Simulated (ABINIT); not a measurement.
# Excitons of K2Se (Fm-3m): kernels and approximations, part 2 of 3

Aim: the absorption spectrum of K2Se (Fm-3m) with electron-hole interaction, and what each part of the kernel does.

ABINIT 10.8.3; LDA and many-body steps on it, plane waves. Known limits of the many-body steps: not at the basis limit; exchange with frozen shells missing; no spin-orbit coupling; coarse k mesh; bindings not settled in the k mesh.

So far. Step 5 (Excitons): The lowest state lies at 2.959 eV, 0.753 eV under the direct gap. Step 6 (Triplet (no exchange term)): The lowest triplet lies at 2.877 eV; without spin-orbit coupling triplets are dark, so no spectrum is read.

## Step 7: Beyond Tamm-Dancoff

Level of this step: Bethe-Salpeter equation on LDA with a scissors shift, plane waves, norm-conserving pseudopotentials (ABINIT).

Contents of run.abi:

```
acell 3*1.0 Angstrom
rprim 
  -0.000000000000 3.838000000000 3.838000000000
  3.838000000000 -0.000000000000 3.838000000000
  3.838000000000 3.838000000000 -0.000000000000
ntypat 2
znucl 19 34
natom 3
typat 1 1 2
xred 
  0.250000000000 0.250000000000 0.250000000000
  0.750000000000 0.750000000000 0.750000000000
  0.000000000000 0.000000000000 0.000000000000
pp_dirpath "pseudos"
pseudos "K.upf, Se.upf"
ecut 39
ngkpt 2 2 2
nshiftk 1
shiftk 0 0 0
kptopt 1
chksymbreak 0
istwfk *1
occopt 1
irdwfk 1
optdriver 99
bs_calctype 1
mbpt_sciss 1.674 eV
bs_loband 15
nband 19
bs_exchange_term 1
bs_coulomb_term 11
bs_coupling 1
bs_algorithm 1
bs_freq_mesh 0 8 0.05 eV
zcut 0.15 eV
ecuteps 3.6
ecutwfn 19.5
inclvkb 2
irdscr 1
indata_prefix "in"
outdata_prefix "out"
tmpdata_prefix "tmp"
```

Started as:

```sh
$ OMP_NUM_THREADS=1 mpirun -n 4 abinit run.abi > log
```

Numbers of over 12 decimals in the logs are rounded to 6 here.

The log of the run:

```text
.Version 10.8.3 of ABINIT. v10.8.2 released Aug 2026.

 Symmetries : space group Fm -3 m (#225); Bravais cF (face-center cubic)
[... echo of the input left out ...]
== DATASET  1 ==================================================================
-   mpi_nproc: 4, omp_nthreads: 1 (-1 if OMP is not activated)

--- !DatasetInfo
iteration_state: {dtset: 1, }
dimensions: {natom: 3, nkpt: 3, mband: 19, nsppol: 1, nspinor: 1, nspden: 1, mpw: 3142, }
cutoff_energies: {ecut:  19.5, pawecutdg:  -1.0, }
electrons: {nelect:   3.40000000E+01, charge:   0.00000000E+00, occopt:   1.00000000E+00, tsmear:   1.00000000E-02, }

 Exciton: Calculation of dielectric properties by solving the Bethe-Salpeter equation
 in frequency domain and reciprocal space on a transitions basis set.
 Based on a program developed by L. Reining, V. Olevano, F. Sottile,
 S. Albrecht, and G. Onida. Incorporated in ABINIT by M. Giantomassi.

.Using double precision arithmetic ; gwpc =  8

[... cell and pseudopotentials left out ...]
--------------------------------------------------------------------------------

 ==== K-mesh for the wavefunctions ====
 Number of points in the irreducible wedge :     3
[... list of points left out ...]
 Together with 48 symmetry operations and time-reversal symmetry
 yields     8 points in the full Brillouin Zone.

 ==== Q-mesh for the screening function ====
 Number of points in the irreducible wedge :     3
[... list of points left out ...]
 Together with 48 symmetry operations and time-reversal symmetry
 yields     8 points in the full Brillouin Zone.

 vcoul_init : cutoff-mode = AUXILIARY_FUNCTION
 q-points for optical limit:   1
     1)      0.000010    0.000020    0.000030
 setmesh: FFT mesh size selected  =    30x   30x   30
[...]
q = (  1.332887  0.000000  0.000000) [r.l.u.]
 q = (  0.000000  1.332887  0.000000) [r.l.u.]
 q = (  0.000000  0.000000  1.332887) [r.l.u.]
 q = (  0.000000  1.154314  1.154314) [r.l.u.]
 q = (  1.154314  0.000000  1.154314) [r.l.u.]
 q = (  1.154314  1.154314  0.000000) [r.l.u.]
 Number of electrons calculated from density =   33.8492; Expected =   34.0000
 average of density, n =  0.044362
 r_s =    1.7524
 omega_plasma =   20.3170 [eV]

. Writing resonant excitonic Hamiltonian on file out_BSR; file size=   0.00 [Gb].
. Writing coupling excitonic Hamiltonian on file out_BSC; file size=   0.00 [Gb].
. Direct diagonalization of the full excitonic Hamiltonian, Matrix size= 96
. Using LAPACK sequential version to solve FHv = ev with H positive definite.
 First excitonic eigenvalue:    2.96 [eV].
 Last  excitonic eigenvalue:    6.70 [eV].

 GW  direct gap       3.71  0.00 [eV]
 EXC direct gap       2.96  0.00 [eV]
 EXC binding energy   0.75  0.00 [eV]

 Excitonic eigenvalues up to the GW energy gap [eV]
 49 (  2.96  0.00)
 50 (  2.96  0.00)
 51 (  2.96  0.00)

 Macroscopic dielectric function:
 omega [eV] <KS_RPA_nlf>  <GW_RPA_nlf>  <BSE>
   0.0000   4.4795   0.0000   3.1738   0.0000   3.6143  -0.0000
   0.0500   4.4809   0.0083   3.1740   0.0016   3.6148   0.0033
   0.1000   4.4849   0.0166   3.1749   0.0033   3.6164   0.0066
[...]
0.4000   4.5689   0.0708   3.1913   0.0133   3.6496   0.0272
   0.4500   4.5936   0.0811   3.1960   0.0151   3.6592   0.0309

 Writing KS-RPA macroscopic dielectric function without local fields to file: out_RPA_NLF_MDF
 Writing GW-RPA macroscopic dielectric function without local fields to file: out_GW_NLF_MDF
 Writing EXC Macroscopic dielectric function to file: out_EXC_MDF

== END DATASET(S) ==============================================================
================================================================================

 -outvars: echo values of variables after computation  --------
           etotal      0.0000000000E+00
            nband          19
             nkpt           3
          spgroup         225
 [... the other variables as echoed above ...]

 Calculation completed.
```

Numbers from this step:

```yaml
direct_gap_of_the_transition_levels: 3.712 eV
transitions_in_the_window: 48
lowest_state: 2.96 eV
binding_of_the_lowest_state_below_the_direct_gap: 0.7518 eV
coulomb_term_of_one_mesh_cell: 0.8920 eV
```

The binding is 0.84 times the screened Coulomb term of one mesh cell (0.89 eV), so it is not shown settled.

The lowest state lies at 2.960 eV, 0.752 eV under the direct gap.

## Step 8: Model screening

Changes to run.abi since step 7:

```diff
@@ -28,8 +28,8 @@
 bs_loband 15
-nband 19
+nband 21
 bs_exchange_term 1
-bs_coulomb_term 11
-bs_coupling 1
-bs_algorithm 1
-bs_freq_mesh 0 8 0.05 eV
+bs_coulomb_term 21
+bs_coupling 0
+bs_algorithm 2
+bs_freq_mesh 0 10 0.1 eV
 zcut 0.15 eV
@@ -38,3 +38,6 @@
 inclvkb 2
-irdscr 1
+mdf_epsinf 4.74
+irdden 1
+bs_haydock_niter 300
+bs_haydock_tol -0.02 0
 indata_prefix "in"
```

The log of the run:

```text
.Version 10.8.3 of ABINIT. v10.8.2 released Aug 2026.

 Symmetries : space group Fm -3 m (#225); Bravais cF (face-center cubic)
[... echo of the input left out ...]
== DATASET  1 ==================================================================
-   mpi_nproc: 4, omp_nthreads: 1 (-1 if OMP is not activated)

--- !DatasetInfo
iteration_state: {dtset: 1, }
dimensions: {natom: 3, nkpt: 3, mband: 21, nsppol: 1, nspinor: 1, nspden: 1, mpw: 3142, }
cutoff_energies: {ecut:  19.5, pawecutdg:  -1.0, }
[...]
0.1000   4.7831   0.0169   3.4034   0.0034   3.8277   0.0061
   0.2000   4.7998   0.0342   3.4068   0.0068   3.8338   0.0123
[...]
0.8000   5.1816   0.1795   3.4773   0.0294   3.9627   0.0552
   0.9000   5.3100   0.2201   3.4982   0.0338   4.0020   0.0642

== END DATASET(S) ==============================================================
================================================================================

 -outvars: echo values of variables after computation  --------
           etotal      0.0000000000E+00
            nband          21
             nkpt           3
          spgroup         225
 [... the other variables as echoed above ...]

 Calculation completed.
```

This step gave:

| Item | Value |
| --- | --- |
| direct gap of the transition levels | 3.712 eV |
| transitions in the window | 96 |
| Coulomb term of one mesh cell | 0.8920 eV |

Mean over the three Cartesian directions of q; broadening 0.15 eV; transition window only. Limits: finite bands, cutoff and mesh; exchange with frozen shells missing; no spin-orbit coupling; coarse k mesh; exciton not shown settled in the k mesh. ε₂ against photon energy; read off at these points:

```csv
photon energy (eV),BSE,no electron-hole interaction,"Kohn-Sham, no shift"
0.00,0,0,0
0.30,0.0186,0.0103,0.0524
0.70,0.0469,0.0253,0.146
1.00,0.0742,0.0384,0.271
1.40,0.129,0.0611,0.718
1.70,0.200,0.0848,2.22
2.10,0.407,0.134,11.3
2.40,0.858,0.200,2.09
2.80,4.88,0.391,0.96
3.00,14.3,0.613,1.44
3.10,10.7,0.805,2.24
3.40,2.01,2.55,1.44
3.80,0.884,9.85,2.31
4.10,1.81,1.90,5.92
4.20,2.25,1.37,8.43
4.50,1.02,0.989,5.84
4.80,1.62,2.50,6.31
5.20,9.74,1.25,3.29
5.30,9.74,1.38,4.58
5.50,4.15,2.60,3.72
5.70,5.41,5.44,1.40
5.90,3.86,9.48,1.06
6.20,3.60,5.52,0.863
6.40,6.09,7.09,0.397
6.60,3.34,4.14,0.251
6.90,1.50,3.57,0.159
7.20,2.18,3.22,0.114
7.60,0.406,1.10,0.0804
7.90,0.222,0.767,0.0644
8.30,0.132,0.243,0.0496
8.60,0.0976,0.158,0.0417
9.00,0.0708,0.105,0.0337
9.30,0.0576,0.0818,0.0292
9.70,0.0450,0.0618,0.0244
10.00,0.0382,0.0514,0.0215
```

## Step 9: Empty states on the mesh, 4×4×4 mesh, 32 bands

This step: DFT, LDA, plane waves, norm-conserving pseudopotentials.

Contents of run.abi:

```
acell 3*1.0 Angstrom
rprim 
  -0.000000000000 3.838000000000 3.838000000000
  3.838000000000 -0.000000000000 3.838000000000
  3.838000000000 3.838000000000 -0.000000000000
ntypat 2
znucl 19 34
natom 3
typat 1 1 2
xred 
  0.250000000000 0.250000000000 0.250000000000
  0.750000000000 0.750000000000 0.750000000000
  0.000000000000 0.000000000000 0.000000000000
pp_dirpath "pseudos"
pseudos "K.upf, Se.upf"
ecut 39
ngkpt 4 4 4
nshiftk 1
shiftk 0.11 0.21 0.31
kptopt 3
chksymbreak 0
iscf -2
irdden 1
istwfk *1
nband 32
nbdbuf 4
tolwfr 1e-09
nstep 60
prtvol 0
indata_prefix "in"
outdata_prefix "out"
tmpdata_prefix "tmp"
```

The log of the run:

```text
.Version 10.8.3 of ABINIT. v10.8.2 released Aug 2026.

 Symmetries : space group Fm -3 m (#225); Bravais cF (face-center cubic)
[... echo of the input left out ...]
== DATASET  1 ==================================================================
-   mpi_nproc: 4, omp_nthreads: 1 (-1 if OMP is not activated)

--- !DatasetInfo
iteration_state: {dtset: 1, }
dimensions: {natom: 3, nkpt: 64, mband: 32, nsppol: 1, nspinor: 1, nspden: 1, mpw: 8907, }
cutoff_energies: {ecut:  39.0, pawecutdg:  -1.0, }
[...]
0.03486    0.11355    0.22880    0.23005    0.29920    0.30233    0.30419    0.31319
   0.31737    0.31857    0.38810    0.38894    0.38976    0.43331    0.43584    0.44363
 prteigrs : prtvol=0 or 1, do not print more k-points.

== END DATASET(S) ==============================================================
================================================================================

 -outvars: echo values of variables after computation  --------
            nband          32
             nkpt          64
          spgroup         225
 [... the other variables as echoed above ...]

 Calculation completed.
```

Numbers from this step:

```
gap                                                           : 2.005 eV
k of the valence top                                          : -0.4725, -0.4475, 0.0775
k of the conduction bottom                                    : 0.0275, 0.0525, 0.0775
least direct gap                                              : 2.141 eV
k points computed                                             : 64
lowest point of the top converged band, above the valence top : 8.875 eV
```

On this mesh the gap is 2.005 eV.

## Step 10: Denser, shifted k mesh (4×4×4)

This step: Bethe-Salpeter equation on LDA with a scissors shift, plane waves, norm-conserving pseudopotentials.

Changes to run.abi since step 9:

```diff
@@ -21,10 +21,23 @@
 chksymbreak 0
-iscf -2
+istwfk *1
+occopt 1
+irdwfk 1
+optdriver 99
+bs_calctype 1
+mbpt_sciss 1.674 eV
+bs_loband 15
+nband 23
+bs_exchange_term 1
+bs_coulomb_term 21
+bs_coupling 0
+bs_algorithm 2
+bs_freq_mesh 0 10 0.1 eV
+zcut 0.15 eV
+ecuteps 3
+ecutwfn 19.5
+inclvkb 2
+mdf_epsinf 4.74
 irdden 1
-istwfk *1
-nband 32
-nbdbuf 4
-tolwfr 1e-09
-nstep 60
-prtvol 0
+bs_haydock_niter 300
+bs_haydock_tol -0.02 0
 indata_prefix "in"
```

The log of the run:

```text
.Version 10.8.3 of ABINIT. v10.8.2 released Aug 2026.

 Symmetries : space group Fm -3 m (#225); Bravais cF (face-center cubic)
[... echo of the input left out ...]
== DATASET  1 ==================================================================
-   mpi_nproc: 4, omp_nthreads: 1 (-1 if OMP is not activated)

--- !DatasetInfo
iteration_state: {dtset: 1, }
dimensions: {natom: 3, nkpt: 64, mband: 23, nsppol: 1, nspinor: 1, nspden: 1, mpw: 3150, }
cutoff_energies: {ecut:  19.5, pawecutdg:  -1.0, }
[...]
0.1000   3.2379   0.0045   2.5989   0.0014   2.7844   0.0021
   0.2000   3.2424   0.0091   2.6003   0.0028   2.7865   0.0042
[...]
0.8000   3.3387   0.0417   2.6290   0.0118   2.8297   0.0179
   0.9000   3.3684   0.0489   2.6374   0.0134   2.8424   0.0205

== END DATASET(S) ==============================================================
================================================================================

 -outvars: echo values of variables after computation  --------
           etotal      0.0000000000E+00
            nband          23
             nkpt          64
          spgroup         225
 [... the other variables as echoed above ...]

 Calculation completed.
```

Numbers from this step:

* direct gap of the transition levels: 3.816 eV
* transitions in the window: 1152
* Coulomb term of one mesh cell: 0.4460 eV

## Step 11: Empty states on the mesh, 4×4×4 mesh, 32 bands

This step: DFT, LDA, plane waves, norm-conserving pseudopotentials.

Changes to run.abi since step 10:

```diff
@@ -21,23 +21,10 @@
 chksymbreak 0
+iscf -2
+irdden 1
 istwfk *1
-occopt 1
-irdwfk 1
-optdriver 99
-bs_calctype 1
-mbpt_sciss 1.674 eV
-bs_loband 15
-nband 23
-bs_exchange_term 1
-bs_coulomb_term 21
-bs_coupling 0
-bs_algorithm 2
-bs_freq_mesh 0 10 0.1 eV
-zcut 0.15 eV
-ecuteps 3
-ecutwfn 19.5
-inclvkb 2
-mdf_epsinf 4.74
-irdden 1
-bs_haydock_niter 300
-bs_haydock_tol -0.02 0
+nband 32
+nbdbuf 4
+tolwfr 1e-09
+nstep 60
+prtvol 0
 indata_prefix "in"
```

The log of the run:

```text
.Version 10.8.3 of ABINIT. v10.8.2 released Aug 2026.

 Symmetries : space group Fm -3 m (#225); Bravais cF (face-center cubic)
[... echo of the input left out ...]
== DATASET  1 ==================================================================
-   mpi_nproc: 4, omp_nthreads: 1 (-1 if OMP is not activated)

--- !DatasetInfo
iteration_state: {dtset: 1, }
dimensions: {natom: 3, nkpt: 64, mband: 32, nsppol: 1, nspinor: 1, nspden: 1, mpw: 8907, }
cutoff_energies: {ecut:  39.0, pawecutdg:  -1.0, }
[...]
0.03486    0.11355    0.22880    0.23005    0.29920    0.30233    0.30419    0.31319
   0.31737    0.31857    0.38810    0.38894    0.38976    0.43331    0.43584    0.44363
 prteigrs : prtvol=0 or 1, do not print more k-points.

== END DATASET(S) ==============================================================
================================================================================

 -outvars: echo values of variables after computation  --------
            nband          32
             nkpt          64
          spgroup         225
 [... the other variables as echoed above ...]

 Calculation completed.
```

Numbers from this step:

* gap: 2.005 eV
* k of the valence top: -0.4725, -0.4475, 0.0775
* k of the conduction bottom: 0.0275, 0.0525, 0.0775
* least direct gap: 2.141 eV
* k points computed: 64
* lowest point of the top converged band, above the valence top: 8.875 eV

On this mesh the gap is 2.005 eV.

## Step 12: Denser, shifted k mesh (4×4×4)

This step: Bethe-Salpeter equation on LDA with a scissors shift, plane waves, norm-conserving pseudopotentials.

Changes to run.abi since step 11:

```diff
@@ -21,10 +21,23 @@
 chksymbreak 0
-iscf -2
+istwfk *1
+occopt 1
+irdwfk 1
+optdriver 99
+bs_calctype 1
+mbpt_sciss 1.674 eV
+bs_loband 15
+nband 23
+bs_exchange_term 1
+bs_coulomb_term 21
+bs_coupling 0
+bs_algorithm 2
+bs_freq_mesh 0 10 0.1 eV
+zcut 0.15 eV
+ecuteps 3
+ecutwfn 19.5
+inclvkb 2
+mdf_epsinf 4.74
 irdden 1
-istwfk *1
-nband 32
-nbdbuf 4
-tolwfr 1e-09
-nstep 60
-prtvol 0
+bs_haydock_niter 300
+bs_haydock_tol -0.02 0
 indata_prefix "in"
```

The log of the run:

```text
.Version 10.8.3 of ABINIT. v10.8.2 released Aug 2026.

 Symmetries : space group Fm -3 m (#225); Bravais cF (face-center cubic)
[... echo of the input left out ...]
== DATASET  1 ==================================================================
-   mpi_nproc: 4, omp_nthreads: 1 (-1 if OMP is not activated)

--- !DatasetInfo
iteration_state: {dtset: 1, }
dimensions: {natom: 3, nkpt: 64, mband: 23, nsppol: 1, nspinor: 1, nspden: 1, mpw: 3150, }
cutoff_energies: {ecut:  19.5, pawecutdg:  -1.0, }
[...]
0.1000   3.2379   0.0045   2.5989   0.0014   2.7844   0.0021
   0.2000   3.2424   0.0091   2.6003   0.0028   2.7865   0.0042
[...]
0.8000   3.3387   0.0417   2.6290   0.0118   2.8297   0.0179
   0.9000   3.3684   0.0489   2.6374   0.0134   2.8424   0.0205

== END DATASET(S) ==============================================================
================================================================================

 -outvars: echo values of variables after computation  --------
           etotal      0.0000000000E+00
            nband          23
             nkpt          64
          spgroup         225
 [... the other variables as echoed above ...]

 Calculation completed.
```

Numbers from this step:

| Item | Value |
| --- | --- |
| direct gap of the transition levels | 3.816 eV |
| transitions in the window | 1152 |
| Coulomb term of one mesh cell | 0.4460 eV |

(Part 2 of 3 ends here.)

[Paths, hosts, dates, memory and timing lines, banners, echoed tables and standing remarks are left out of the program output.]

[Logs are printed without paths, hosts, clocks, repeated set-up lines and the standing remarks that a program may print on its own settings, such as how far it seeks lower states.]

[Runs of the session that timed out or met a known fault of the program may be left out.]

[Hosts, paths, dates, database ids (printed as entryN), source tags and the programs' standing remarks are cut or masked in the printed files.]

[G0W0 gaps are taken among the corrected bands and points alone; a level outside them can change the order at an edge.]

[Where the unnamed code stands beside ABINIT at settings called matched, ABINIT's density can come from a denser mesh and the files from another edition; pairs whose starting gaps differed by over 0.03 eV were left out, so agreement reads better than it is.]
